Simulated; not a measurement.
All by the program, PBE, independent particles, without spin-orbit coupling, without spin polarisation; meshes and broadenings differ.

Question: Order these by Drude plasma energy along the first axis, lowest first.
A. Ga (Cmce), 19.6 Å³ an atom
B. Y (P6_3/mmc), 33.0 Å³ an atom
C. ScAl3 (Pm-3m), 17.1 Å³ an atom
D. HfC (Fm-3m), 12.6 Å³ an atom

Answer: B (3.24 eV), D (3.58 eV), C (5.72 eV), A (8.40 eV).

For reference: Ga, a metal, with a Drude term, main peak of the conductivity above 1 eV at 2.07 eV; HfC, a metal, with a Drude term, main peak of the conductivity above 1 eV at 11.22 eV; Y, a metal, with a Drude term, main peak of the conductivity above 1 eV at 1.74 eV; ScAl3, a metal, with a Drude term, main peak of the conductivity above 1 eV at 2.00 eV.

Measured cost of this study's runs, whether or not they are used above (PBE, cutoff 420 eV), on shared hosts:

| run | formula | atoms | k-mesh | dense mesh | hardware | wall time |
| --- | --- | --- | --- | --- | --- | --- |
| SCF and bands | Ga | 4 | 6×6×5 | – | 4 threads of Intel Xeon at 2.50GHz (Skylake/Cascade Lake) | 5.1 s |
| SCF and optical response | Ga | 4 | 8×8×7 | 10×10×10 | 4 threads of Intel Xeon at 2.50GHz (Skylake/Cascade Lake) | 7 min |
| SCF and bands | HfC | 2 | 8×8×8 | – | 4 threads of Intel Xeon Platinum 8488C (Sapphire Rapids) | 1.9 s |
| SCF and optical response | HfC | 2 | 11×11×11 | 14×14×14 | 4 threads of Intel Xeon Platinum 8488C (Sapphire Rapids) | 14 s |
| SCF and bands | Y | 2 | 7×7×4 | – | 4 threads of Intel Xeon Platinum 8488C (Sapphire Rapids) | 0.67 s |
| SCF and optical response | Y | 2 | 9×9×5 | 12×12×6 | 4 threads of Intel Xeon Platinum 8488C (Sapphire Rapids) | 24 s |
| SCF and bands | ScAl3 | 4 | 6×6×6 | – | 4 threads of Intel Xeon Platinum 8259CL at 2.50GHz (Skylake/Cascade Lake) | 6.7 s |
| SCF and optical response | ScAl3 | 4 | 7×7×7 | 8×8×8 | 4 threads of Intel Xeon Platinum 8259CL at 2.50GHz (Skylake/Cascade Lake) | 25 s |
